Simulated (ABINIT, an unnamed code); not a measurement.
## A GW run on AlPO4 (I-4) in ABINIT, with inputs changed

A base run on AlPO4 (I-4), then changed inputs.

Main program and level: ABINIT 10.8.3; LDA and many-body steps on it, plane waves.

**1. The structure**

Symmetry: I-4, No. 82, tetragonal system. Conventional cell: a = 5.021 Å, b = 5.021 Å, c = 7.378 Å, α = 90.00°, β = 90.00°, γ = 90.00°. Al has 4 O at 1.73 Å nearest. P has 4 O at 1.52 Å nearest. Nearest to O lie 1 P at 1.52 Å and 1 Al at 1.73 Å. Farther neighbours and most contacts between anions are not listed.

As a file:

```cif
data_structure
_symmetry_space_group_name_H-M 'I-4'
_symmetry_Int_Tables_number 82
_cell_length_a 5.0207
_cell_length_b 5.0207
_cell_length_c 7.3782
_cell_angle_alpha 90.000
_cell_angle_beta 90.000
_cell_angle_gamma 90.000
_cell_volume 185.99
loop_
_atom_site_label
_atom_site_type_symbol
_atom_site_symmetry_multiplicity
_atom_site_Wyckoff_symbol
_atom_site_fract_x
_atom_site_fract_y
_atom_site_fract_z
_atom_site_occupancy
Al1 Al 2 a 0.00000 0.00000 0.00000 1
P1 P 2 c 0.00000 0.50000 0.25000 1
O1 O 8 g 0.23053 0.59440 0.36758 1
```

The cell and positions are those that the Materials Project relaxed with its own functionals (PBE, PBE+U or r2SCAN), kept fixed.

**2. Screening, 4×4×4 mesh, 129 bands, screening to 141.5 eV**

This step: ABINIT 10.8.3; RPA screening on LDA, plane waves, norm-conserving pseudopotentials.

The RPA dielectric matrix is built and inverted for each q.

run.abi reads:

```
acell 3*1.0 Angstrom
rprim 
  -2.510356154100 2.510356154100 3.689080783300
  2.510356154100 -2.510356154100 3.689080783300
  2.510356154100 2.510356154100 -3.689080783300
ntypat 3
znucl 13 15 8
natom 6
typat 1 2 3 3 3 3
xred 
  0.000000000000 0.000000000000 0.000000000000
  0.750000000000 0.250000000000 0.500000000000
  0.961978630000 0.598111740000 0.824924340000
  0.862945710000 0.038021370000 0.636133110000
  0.773187400000 0.137054290000 0.175075660000
  0.401888260000 0.226812600000 0.363866890000
pp_dirpath "pseudos"
pseudos "Al.upf, P.upf, O.upf"
ecut 36
ngkpt 4 4 4
nshiftk 1
shiftk 0 0 0
kptopt 1
chksymbreak 0
istwfk *1
occopt 1
irdwfk 1
optdriver 3
nband 129
ecuteps 5.2
inclvkb 2
awtr 1
symchi 1
indata_prefix "in"
outdata_prefix "out"
tmpdata_prefix "tmp"
```

Started as:

```console
OMP_NUM_THREADS=1 mpirun -n 8 abinit run.abi > log
```

The log of the run:

```text
.Version 10.8.3 of ABINIT. v10.8.2 released Aug 2026.

 Symmetries : space group I-4 (# 82); Bravais tI (body-center tetrag.)
[... echo of the input left out ...]
== DATASET  1 ==================================================================
-   mpi_nproc: 8, omp_nthreads: 1 (-1 if OMP is not activated)

--- !DatasetInfo
iteration_state: {dtset: 1, }
dimensions: {natom: 6, nkpt: 14, mband: 129, nsppol: 1, nspinor: 1, nspden: 1, mpw: 6498, }
cutoff_energies: {ecut:  36.0, pawecutdg:  -1.0, }
electrons: {nelect:   3.20000000E+01, charge:   0.00000000E+00, occopt:   1.00000000E+00, tsmear:   1.00000000E-02, }

 SCREENING: Calculation of the susceptibility and dielectric matrices

 Based on a program developped by R.W. Godby, V. Olevano, G. Onida, and L. Reining.
 Incorporated in ABINIT by V. Olevano, G.-M. Rignanese, and M. Torrent.
.Using double precision arithmetic ; gwpc =  8

[... cell and pseudopotentials left out ...]
--------------------------------------------------------------------------------

 ==== K-mesh for the wavefunctions ====
 Number of points in the irreducible wedge :    14
[... list of points left out ...]
 Together with  4 symmetry operations and time-reversal symmetry
 yields    64 points in the full Brillouin Zone.

 ==== Q-mesh for the screening function ====
 Number of points in the irreducible wedge :    14
[... list of points left out ...]
 Together with  4 symmetry operations and time-reversal symmetry
 yields    64 points in the full Brillouin Zone.

 setmesh: FFT mesh size selected  =    45x   45x   45
          total number of points  =        91125

 vcoul_init : cutoff-mode = AUXILIARY_FUNCTION
 q-points for optical limit:   1
     1)      0.000010    0.000020    0.000030

- screening: taking advantage of time-reversal symmetry
- Maximum band index for partially occupied states nbvw = 16
- Remaining bands to be divided among processors   nbcw = 113
- Number of bands treated by each node ~14

 Number of electrons calculated from density =   32.0000; Expected =   32.0000
 average of density, n =  0.050992
 r_s =    1.6729
 omega_plasma =   21.7825 [eV]

 calculating chi0 at frequencies [eV] :
  1    0.000000E+00    0.000000E+00
  2    0.000000E+00    2.178251E+01

--------------------------------------------------------------------------------
  q-point number  1        q = ( 0.000000, 0.000000, 0.000000) [r.l.u.]
--------------------------------------------------------------------------------
[... chi0 elements left out ...]
 For q-point:  0.000010 0.000020 0.000030
  dielectric constant =   2.0704
  dielectric constant without local fields =   2.2934

  Average fulfillment of the sum rule on Im[epsilon] for q-point    1 :     60.18  [%]
[... wings left out ...]
  q-point number  2        q = ( 0.250000, 0.000000, 0.000000) [r.l.u.]
--------------------------------------------------------------------------------
[... chi0 elements left out ...]
  Average fulfillment of the sum rule on Im[epsilon] for q-point    2 :     71.02  [%]

 [... 12 further q-points ...]
```

It took 94 s on 8 MPI ranks of AMD EPYC 9R45, shared host; peak memory 6 GiB.

This step gave:

```
ε∞ with local fields, on this mesh, along the program's q direction : 2.070
the same without local fields                                       : 2.293
plasma frequency                                                    : 21.78 eV
plane waves in the screening matrix                                 : 347
```

Local fields lower ε∞ by 10 %.

**3. Base**

The self-energy is evaluated for the states that the input lists, and the levels follow from it, in one-shot runs by the linearised quasiparticle equation.

This step: G0W0 on LDA, plane waves, norm-conserving pseudopotentials.

run.abi, as its differences from that of step 2:

```diff
@@ -27,8 +27,15 @@
 irdwfk 1
-optdriver 3
+optdriver 4
 nband 129
+gwcalctyp 0
+ecutsigx 36
+symsigma 1
+nkptgw 1
+kptgw 
+  0.0000000000 0.0000000000 0.0000000000
+bdgw 
+  15 18
 ecuteps 5.2
-inclvkb 2
-awtr 1
-symchi 1
+irdscr 1
+ppmodel 1
 indata_prefix "in"
```

The log of the run:

```text
.Version 10.8.3 of ABINIT. v10.8.2 released Aug 2026.

 Symmetries : space group I-4 (# 82); Bravais tI (body-center tetrag.)
[... echo of the input left out ...]
== DATASET  1 ==================================================================
-   mpi_nproc: 8, omp_nthreads: 1 (-1 if OMP is not activated)

--- !DatasetInfo
iteration_state: {dtset: 1, }
dimensions: {natom: 6, nkpt: 14, mband: 129, nsppol: 1, nspinor: 1, nspden: 1, mpw: 6498, }
cutoff_energies: {ecut:  36.0, pawecutdg:  -1.0, }
electrons: {nelect:   3.20000000E+01, charge:   0.00000000E+00, occopt:   1.00000000E+00, tsmear:   1.00000000E-02, }

 SIGMA: Calculation of the GW corrections

 Based on a program developped by R.W. Godby, V. Olevano, G. Onida, and L. Reining.
 Incorporated in ABINIT by V. Olevano, G.-M. Rignanese, and M. Torrent.
.Using double precision arithmetic ; gwpc =  8

[... cell and pseudopotentials left out ...]
--------------------------------------------------------------------------------

 ==== K-mesh for the wavefunctions ====
 Number of points in the irreducible wedge :    14
[... list of points left out ...]
 Together with  4 symmetry operations and time-reversal symmetry
 yields    64 points in the full Brillouin Zone.

 ==== Q-mesh for screening function ====
 Number of points in the irreducible wedge :    14
[... list of points left out ...]
 Together with  4 symmetry operations and time-reversal symmetry
 yields    64 points in the full Brillouin Zone.

 vcoul_init : cutoff-mode = AUXILIARY_FUNCTION
 q-points for optical limit:   1
     1)      0.000010    0.000020    0.000030
 setmesh: FFT mesh size selected  =    72x   72x   72
          total number of points  =       373248

 Number of electrons calculated from density =   32.0000; Expected =   32.0000
 average of density, n =  0.050992
 r_s =    1.6729
 omega_plasma =   21.7825 [eV]

 === KS Band Gaps ===
  >>>> For spin  1
   Minimum direct gap =   5.6741 [eV], located at k-point      :   0.0000  0.0000  0.0000
   Fundamental gap    =   5.6741 [eV], Top of valence bands at :   0.0000  0.0000  0.0000
                                       Bottom of conduction at :   0.0000  0.0000  0.0000
 SIGMA fundamental parameters:
 PLASMON POLE MODEL  1
 number of plane-waves for SigmaX                 6447
 number of plane-waves for SigmaC and W            347
 number of plane-waves for wavefunctions          6447
 number of bands                                   129
 number of independent spin polarizations            1
 number of spinorial components                      1
 number of k-points in IBZ                          14
 number of q-points in IBZ                          14
 number of symmetry operations                       4
 number of k-points in BZ                           64
 number of q-points in BZ                           64
 number of frequencies for dSigma/dE                 9
 frequency step for dSigma/dE [eV]                0.25
 number of omega for Sigma on real axis              0
 max omega for Sigma on real axis  [eV]           0.00
 zcut for avoiding poles [eV]                     0.10

 EPSILON^-1 parameters (SCR file):
 dimension of the eps^-1 matrix on file            347
 dimension of the eps^-1 matrix used               347
 number of plane-waves for wavefunctions          6447
 number of bands                                   129
 number of q-points in IBZ                          14
 number of frequencies                               2
 number of real frequencies                          1
 number of imag frequencies                          1

 matrix elements of self-energy operator (all in [eV])

 Perturbative Calculation

--- !SelfEnergy_ee
iteration_state: {dtset: 1, }
kpoint     : [   0.000,    0.000,    0.000, ]
spin       : 1
KS_gap     :    5.674
QP_gap     :    8.822
Delta_QP_KS:    3.148
data: !SigmaeeData |
     Band     E0 <VxcDFT>   SigX SigC(E0)      Z dSigC/dE  Sig(E)    E-E0       E
       15  -1.274 -19.565 -25.568   3.966   0.816  -0.225 -21.227  -1.662  -2.936
       16  -1.274 -19.565 -25.568   3.966   0.816  -0.225 -21.227  -1.662  -2.936
       17   4.400  -9.390  -5.053  -2.650   0.881  -0.135  -7.904   1.487   5.886
       18   7.372 -10.449  -4.984  -3.170   0.869  -0.151  -8.455   1.995   9.366

== END DATASET(S) ==============================================================
================================================================================

 -outvars: echo values of variables after computation  --------
           etotal      0.0000000000E+00
            nband         129
             nkpt          14
          spgroup          82
 [... the other variables as echoed above ...]

 Calculation completed.
```

Elapsed: 6.6 s, on 8 MPI ranks; peak memory 4.2 GiB; 51 s of CPU time.

Numbers from this step:

```
G0W0 gap on the points computed              : 8.822 eV
starting gap on the mesh                     : 5.674 eV
k of the valence top                         : 0, 0, 0
k of the conduction bottom                   : 0, 0, 0
Z at the valence top                         : 0.816
Z at the conduction bottom                   : 0.881
least direct G0W0 gap on the computed points : 8.822 eV
```

The gap on the mesh goes from 5.67 eV to 8.82 eV, a correction of +3.15 eV.

**4. Broadening of the poles**

run.abi, as its differences from that of step 3:

```diff
@@ -40,2 +40,3 @@
 ppmodel 1
+zcut 0.01 eV
 indata_prefix "in"
```

The log of the run:

```text
.Version 10.8.3 of ABINIT. v10.8.2 released Aug 2026.

 Symmetries : space group I-4 (# 82); Bravais tI (body-center tetrag.)
[... echo of the input left out ...]
== DATASET  1 ==================================================================
-   mpi_nproc: 8, omp_nthreads: 1 (-1 if OMP is not activated)

--- !DatasetInfo
iteration_state: {dtset: 1, }
dimensions: {natom: 6, nkpt: 14, mband: 129, nsppol: 1, nspinor: 1, nspden: 1, mpw: 6498, }
cutoff_energies: {ecut:  36.0, pawecutdg:  -1.0, }
electrons: {nelect:   3.20000000E+01, charge:   0.00000000E+00, occopt:   1.00000000E+00, tsmear:   1.00000000E-02, }

 SIGMA: Calculation of the GW corrections

 Based on a program developped by R.W. Godby, V. Olevano, G. Onida, and L. Reining.
 Incorporated in ABINIT by V. Olevano, G.-M. Rignanese, and M. Torrent.
.Using double precision arithmetic ; gwpc =  8

[... cell and pseudopotentials left out ...]
--------------------------------------------------------------------------------

 ==== K-mesh for the wavefunctions ====
 Number of points in the irreducible wedge :    14
[... list of points left out ...]
 Together with  4 symmetry operations and time-reversal symmetry
 yields    64 points in the full Brillouin Zone.

 ==== Q-mesh for screening function ====
 Number of points in the irreducible wedge :    14
[... list of points left out ...]
 Together with  4 symmetry operations and time-reversal symmetry
 yields    64 points in the full Brillouin Zone.

 vcoul_init : cutoff-mode = AUXILIARY_FUNCTION
 q-points for optical limit:   1
     1)      0.000010    0.000020    0.000030
 setmesh: FFT mesh size selected  =    72x   72x   72
          total number of points  =       373248

 Number of electrons calculated from density =   32.0000; Expected =   32.0000
[...]
number of k-points in IBZ                          14
 number of q-points in IBZ                          14
 number of symmetry operations                       4
 number of k-points in BZ                           64
 number of q-points in BZ                           64
 number of frequencies for dSigma/dE                 9
 frequency step for dSigma/dE [eV]                0.25
 number of omega for Sigma on real axis              0
 max omega for Sigma on real axis  [eV]           0.00
 zcut for avoiding poles [eV]                     0.01

 EPSILON^-1 parameters (SCR file):
 dimension of the eps^-1 matrix on file            347
 dimension of the eps^-1 matrix used               347
 number of plane-waves for wavefunctions          6447
 number of bands                                   129
 number of q-points in IBZ                          14
 number of frequencies                               2
 number of real frequencies                          1
 number of imag frequencies                          1

 matrix elements of self-energy operator (all in [eV])

 Perturbative Calculation

--- !SelfEnergy_ee
iteration_state: {dtset: 1, }
kpoint     : [   0.000,    0.000,    0.000, ]
spin       : 1
KS_gap     :    5.674
QP_gap     :    8.822
Delta_QP_KS:    3.148
data: !SigmaeeData |
     Band     E0 <VxcDFT>   SigX SigC(E0)      Z dSigC/dE  Sig(E)    E-E0       E
       15  -1.274 -19.565 -25.568   3.966   0.816  -0.225 -21.227  -1.662  -2.936
       16  -1.274 -19.565 -25.568   3.966   0.816  -0.225 -21.227  -1.662  -2.936
       17   4.400  -9.390  -5.053  -2.650   0.881  -0.135  -7.904   1.487   5.886
       18   7.372 -10.449  -4.984  -3.170   0.869  -0.151  -8.455   1.994   9.366

== END DATASET(S) ==============================================================
================================================================================

 -outvars: echo values of variables after computation  --------
           etotal      0.0000000000E+00
            nband         129
             nkpt          14
          spgroup          82
 [... the other variables as echoed above ...]

 Calculation completed.
```

The job ended after 6.5 s (8 MPI ranks; peak memory 4.3 GiB).

This step gave:

* G0W0 gap on the points computed: 8.822 eV
* starting gap on the mesh: 5.674 eV
* k of the valence top: 0, 0, 0
* k of the conduction bottom: 0, 0, 0
* Z at the valence top: 0.816
* Z at the conduction bottom: 0.881
* least direct G0W0 gap on the computed points: 8.822 eV

Against G0W0 in ABINIT (4×4×4 mesh, 129 bands, screening to 141.5 eV, Godby-Needs plasmon pole), the gap moves by +0.000 eV.

**5. Contour deformation on a plasmon-pole file**

run.abi, as its differences from that of step 4:

```diff
@@ -29,3 +29,3 @@
 nband 129
-gwcalctyp 0
+gwcalctyp 2
 ecutsigx 36
@@ -39,4 +39,2 @@
 irdscr 1
-ppmodel 1
-zcut 0.01 eV
 indata_prefix "in"
```

The log of the run:

```text
.Version 10.8.3 of ABINIT. v10.8.2 released Aug 2026.

 Symmetries : space group I-4 (# 82); Bravais tI (body-center tetrag.)
================================================================================
 Values of the parameters that define the memory need of the present run
     intxc =       0    ionmov =       0      iscf =       7    lmnmax =       6
     lnmax =       6     mgfft =      54  mpssoang =       3    mqgrid =    3001
     natom =       6  nloc_mem =       1    nspden =       1   nspinor =       1
    nsppol =       1      nsym =       4    n1xccc =    2501    ntypat =       3
    occopt =       1   xclevel =       1
-    mband =         129        mffmem =           1         mkmem =           2
       mpw =        6498          nfft =      157464          nkpt =          14
================================================================================
  Rough estimation (10% accuracy) of disk space for files :
================================================================================

--------------------------------------------------------------------------------
------------- Echo of variables that govern the present computation ------------
--------------------------------------------------------------------------------
 -outvars: echo values of preprocessed input variables --------
            acell      1.8897261259E+00  1.8897261259E+00  1.8897261259E+00 Bohr

             bdgw          15      18
      chksymbreak           0
             ecut      3.60000000E+01 Hartree
          ecuteps      5.20000000E+00 Hartree
         ecutsigx      3.60000000E+01 Hartree
          ecutwfn      3.60000000E+01 Hartree
-          fftalg         312
        gwcalctyp           2
           irdscr           1
           irdwfk           1

[...]
setmesh: FFT mesh size selected  =    72x   72x   72
          total number of points  =       373248

 Number of electrons calculated from density =   32.0000; Expected =   32.0000
 average of density, n =  0.050992
 r_s =    1.6729
 omega_plasma =   21.7825 [eV]

 === KS Band Gaps ===
  >>>> For spin  1
   Minimum direct gap =   5.6741 [eV], located at k-point      :   0.0000  0.0000  0.0000
   Fundamental gap    =   5.6741 [eV], Top of valence bands at :   0.0000  0.0000  0.0000
                                       Bottom of conduction at :   0.0000  0.0000  0.0000
 SIGMA fundamental parameters:
 CONTOUR DEFORMATION
 number of plane-waves for SigmaX                 6447
 number of plane-waves for SigmaC and W            347
 number of plane-waves for wavefunctions          6447
 number of bands                                   129
 number of independent spin polarizations            1
 number of spinorial components                      1
 number of k-points in IBZ                          14
 number of q-points in IBZ                          14
 number of symmetry operations                       4
 number of k-points in BZ                           64
 number of q-points in BZ                           64
 number of frequencies for dSigma/dE                 9
 frequency step for dSigma/dE [eV]                0.25
 number of omega for Sigma on real axis              0
 max omega for Sigma on real axis  [eV]           0.00
 zcut for avoiding poles [eV]                     0.10

 EPSILON^-1 parameters (SCR file):
 dimension of the eps^-1 matrix on file            347
 dimension of the eps^-1 matrix used               347
 number of plane-waves for wavefunctions          6447
 number of bands                                   129
 number of q-points in IBZ                          14
 number of frequencies                               2
 number of real frequencies                          1
 number of imag frequencies                          1

 matrix elements of self-energy operator (all in [eV])

 Perturbative Calculation

--- !ERROR
message: |
    Fatal error

--- !ERROR
message: |
    Fatal error

--- from the log ---
Fatal error
```

It took 3 s on 8 MPI ranks; peak memory 0.48 GiB.

The run stopped with an error after 3 s.

The fault put into this input: contour deformation on a plasmon-pole file.

**6. The runs together**

Times are wall times on 8 MPI ranks of AMD EPYC 9R45, shared host, good to a factor of about two. A run's time includes the screening step that it read.

| run | mesh | bands | screening cutoff (eV) | DFT gap (eV) | gap on the mesh (eV) | direct (eV) | ε∞ used | time |
| --- | --- | --- | --- | --- | --- | --- | --- | --- |
| base | 4×4×4 | 129 | 141.5 | 5.674 | 8.822 | 8.822 | 2.07 | 1.7 min |
| broadening of the poles | 4×4×4 | 129 | 141.5 | 5.674 | 8.822 | 8.822 | 2.07 | 1.7 min |

**7. What came out**

```yaml
base: 8.822 eV
broadening_of_the_poles: 8.822 eV
known_limits: not at the basis limit
```

What this shows: Broadening of the poles: no change against base (keys changed: zcut). Bands and cutoff are finite, so the gap is not at the basis limit. The miss can reach some tenths of an eV and take either sign; the mesh is an error of its own. In the G0W0 runs levels were corrected at 1 k point alone, so a gap called «on the mesh» is the least over those, and an edge elsewhere would be missed.

[Paths, hosts, dates, memory and timing lines, banners, echoed tables and standing remarks are left out of the program output.]

[Logs are printed without paths, hosts, clocks, repeated set-up lines and the standing remarks that a program may print on its own settings, such as how far it seeks lower states.]

[Runs of the session that timed out or met a known fault of the program may be left out.]

[Hosts, paths, dates, database ids (printed as entryN), source tags and the programs' standing remarks are cut or masked in the printed files.]

[G0W0 gaps are taken among the corrected bands and points alone; a level outside them can change the order at an edge.]

[Where the unnamed code stands beside ABINIT at settings called matched, ABINIT's density can come from a denser mesh and the files from another edition; pairs whose starting gaps differed by over 0.03 eV were left out, so agreement reads better than it is.]
